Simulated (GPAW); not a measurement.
# Mg2C3: what the settings do to the optical spectrum

Aim: to see which settings the spectrum of Mg2C3 depends on, and what each costs.

Calculated with GPAW 26.7.0; DFT, RPBE, plane-wave PAW (GPAW data sets), scalar-relativistic, RPA, optical limit.

Most raw output is cut from this account.

## (1) The starting structure

It takes space group C2/m (No. 12, monoclinic). Conventional cell: a = 4.831 Å, b = 4.700 Å, c = 4.987 Å, α = 90.00°, β = 104.25°, γ = 90.00°. Nearest to Mg lie 6 C at 2.24 to 2.55 Å. C has 2 C at 1.34 Å and 2 Mg at 2.35 Å nearest. C has 1 C at 1.34 Å and 5 Mg at 2.24 to 2.55 Å nearest. Farther neighbours are not listed.

As a file:

```xyz
5
Lattice="2.4155 -2.3500 0.0000 2.4155 2.3500 0.0000 -1.2271 0.0000 4.8333" Properties=species:S:1:pos:R:3 pbc="T T T"
Mg   -0.0561    0.0000    3.8613
Mg    3.6601    0.0000    0.9720
C     1.8020    0.0000    2.4166
C     2.4808    0.0000    3.5694
C     1.1231    0.0000    1.2639
```

## (2) Bands for the response

The response needs many more empty bands than the density does.

This step: DFT, RPBE, plane-wave PAW (GPAW data sets), scalar-relativistic, bands at fixed density (GPAW 26.7.0).

Contents of nscf.py:

```python
from ase.dft.bandgap import bandgap
from gpaw import GPAW, FermiDirac

calc = GPAW('gs.gpw').fixed_density(kpts={'size': (8, 8, 6), 'gamma': True}, nbands=41, convergence={'bands': 35},
                                    occupations=FermiDirac(0.001), txt='nscf.txt')
print('gap (eV)', bandgap(calc, output=None)[0])
print('direct gap (eV)', bandgap(calc, direct=True, output=None)[0])
calc.write('full.gpw', mode='all')
```

On the command line:

```
$ OMP_NUM_THREADS=1 python nscf.py
```

Elapsed: 3.3 min, on 1 thread of Arm Neoverse V2, shared host; peak memory 0.3 GiB.

This step gave:

* gap on the k-mesh: 1.756 eV
* direct gap on the mesh: 2.449 eV

## (3) Dielectric function, RPA

Transitions between filled and empty bands, summed over the zone, give the optical response, so mesh, band count and broadening shape it.

The induced potential is part of this response.

This step: DFT, RPBE, plane-wave PAW (GPAW data sets), scalar-relativistic, RPA, optical limit (GPAW 26.7.0).

Contents of df.py:

```python
from gpaw.response.df import DielectricFunction

df = DielectricFunction('full.gpw', frequencies={'type': 'nonlinear', 'domega0': 0.03, 'omega2': 8},
                        ecut=50,
                        eta=0.2,
                        nbands=35,
                        txt='df.txt')
for direction in ['x', 'y', 'z']:
    df.get_dielectric_function(xc='RPA', direction=direction, filename=f'df_{direction}.csv')
```

On the command line:

```
$ OMP_NUM_THREADS=1 python df.py
```

Wall time 16 s (1 thread); peak memory 0.25 GiB.

Read-outs, printed or worked out from the files:

- electronic dielectric constant ε∞, mean over x, y and z (by symmetry where fewer were run): 6.743

Sum at mesh points, not converged in k; values under the direct gap are tails of Lorentzian lines. Table of Im ε by photon energy; read off at these points:

```
photon energy (eV)   E ∥ x   E ∥ y   E ∥ z
              0.00       0       0       0
              0.50  0.0470  0.0308  0.0929
              1.00   0.105  0.0680   0.210
              1.50   0.193   0.123   0.401
              2.00   0.378   0.228   0.829
              2.50    1.09   0.551    2.66
              3.00    3.45    1.98    8.07
              3.50    5.70    4.95    16.1
              4.00    6.77    4.87    13.8
              4.38    8.23    4.76    11.2
              4.50    8.15    4.56    10.5
              5.00    7.06    3.23    7.48
              5.50    5.95    2.58    6.45
              6.00    3.92    2.06    6.04
              6.50    3.51    2.40    5.62
              7.00    3.56    3.64    5.32
              7.50    3.77    4.57    4.37
              7.67    3.80    4.75    4.01
              8.00    4.31    4.57    3.50
              8.50    3.79    4.14    2.77
              9.00    4.58    3.97    2.32
              9.28    4.62    3.82    2.22
              9.50    4.59    3.88    2.24
             10.00    4.30    3.69    3.07
             10.50    3.22    3.56    2.98
             11.00    2.64    3.66    2.72
             11.50    2.19    3.34    2.00
             12.00    1.84    3.14    1.85
             12.50    1.80    2.90    1.67
             13.00    1.49    2.54    1.56
             13.50    1.46    2.18    1.34
             14.00    1.29    1.52    1.27
             14.50    1.28    1.43    1.17
```

## (4) Coarser mesh, 6×6×4

The spectrum is a sum over the zone, so the mesh is the first thing to converge.

This step: DFT, RPBE, plane-wave PAW (GPAW data sets), scalar-relativistic, bands at fixed density (GPAW 26.7.0).

Changes to nscf.py since step 2:

```diff
@@ -3,3 +3,3 @@
 
-calc = GPAW('gs.gpw').fixed_density(kpts={'size': (8, 8, 6), 'gamma': True}, nbands=41, convergence={'bands': 35},
+calc = GPAW('gs.gpw').fixed_density(kpts={'size': (6, 6, 4), 'gamma': True}, nbands=41, convergence={'bands': 35},
                                     occupations=FermiDirac(0.001), txt='nscf.txt')
```

On the command line:

```
$ OMP_NUM_THREADS=1 python nscf.py
```

Run time: 93 s. Hardware: 1 thread; peak memory 0.21 GiB.

Against step 2 (now k-mesh 6×6×4), the gap on the k-mesh stays at 1.76 eV.

## (5) Dielectric function on the coarser mesh, 6×6×4

A change of the response mesh tests the sum over the zone.

This step: DFT, RPBE, plane-wave PAW (GPAW data sets), scalar-relativistic, RPA, optical limit (GPAW 26.7.0).

Changes to df.py since step 3:

```diff
@@ -7,3 +7,3 @@
                         txt='df.txt')
-for direction in ['x', 'y', 'z']:
+for direction in ['x']:
     df.get_dielectric_function(xc='RPA', direction=direction, filename=f'df_{direction}.csv')
```

On the command line:

```
$ OMP_NUM_THREADS=1 python df.py
```

Wall time 8.3 s (1 thread); peak memory 0.24 GiB.

Numbers from this step:

* electronic dielectric constant ε∞ along x: 6.109

The sum runs over mesh points 0.32 Å⁻¹ apart with no interpolation, so peaks are partly noise of the mesh, and static values can be far off.

The runs together. Im ε against photon energy; read off at these points:

```
photon energy (eV)  base run  dielectric function on the coarser mesh, 6×6×4
              0.00         0                                               0
              0.50    0.0470                                          0.0437
              1.00     0.105                                          0.0974
              1.50     0.193                                           0.180
              2.00     0.378                                           0.361
              2.50      1.09                                            1.20
              3.00      3.45                                            2.41
              3.50      5.70                                            4.80
              4.00      6.77                                            7.11
              4.38      8.23                                            6.40
              4.50      8.15                                            7.11
              4.89      7.04                                            9.21
              5.00      7.06                                            8.70
              5.50      5.95                                            5.49
              6.00      3.92                                            3.62
              6.50      3.51                                            3.09
              7.00      3.56                                            3.99
              7.50      3.77                                            4.22
              8.00      4.31                                            4.20
              8.50      3.79                                            4.08
              9.00      4.58                                            4.12
              9.28      4.62                                            4.11
              9.50      4.59                                            4.67
             10.00      4.30                                            4.16
             10.50      3.22                                            3.58
             11.00      2.64                                            2.43
             11.50      2.19                                            2.01
             12.00      1.84                                            2.02
             12.50      1.80                                            1.69
             13.00      1.49                                            1.52
             13.50      1.46                                            1.40
             14.00      1.29                                            1.48
             14.50      1.28                                            1.30
```

ε∞ along x goes from 6.28 to 6.11, in 47 % of the base run's time with the bands' step included (this step alone took 8.3 s, against 16 s). The two runs hold different numbers of directions, so their times don't compare closely.

## (6) Outcome

```json
{
  "electronic dielectric constant ε∞, mean over x, y and z (by symmetry where fewer were run) (RPA)": "6.74"
}
```

In words: ε∞ moves in “dielectric function on the coarser mesh, 6×6×4, E ∥ x” (-3 %). On the mesh the gap is 1.76 eV and the least direct gap 2.45 eV, so on this mesh the band edges lie at different points. Excitons and phonon-assisted transitions are missing; RPBE gaps are as a rule too small, which pulls the onset down and ε∞ up. In the base run the sum runs over mesh points 0.24 Å⁻¹ apart with no interpolation, so peaks are partly noise of the mesh and static values carry its error.

[Machine, clock and banner lines and Python warnings are left out of the logs.]

[Logs are printed without paths, hosts, clocks, repeated set-up lines and the standing remarks that a program may print on its own settings, such as how far it seeks lower states.]

[Hosts, paths, dates, database ids (printed as entryN), source tags and the programs' standing remarks are cut or masked in the printed files.]
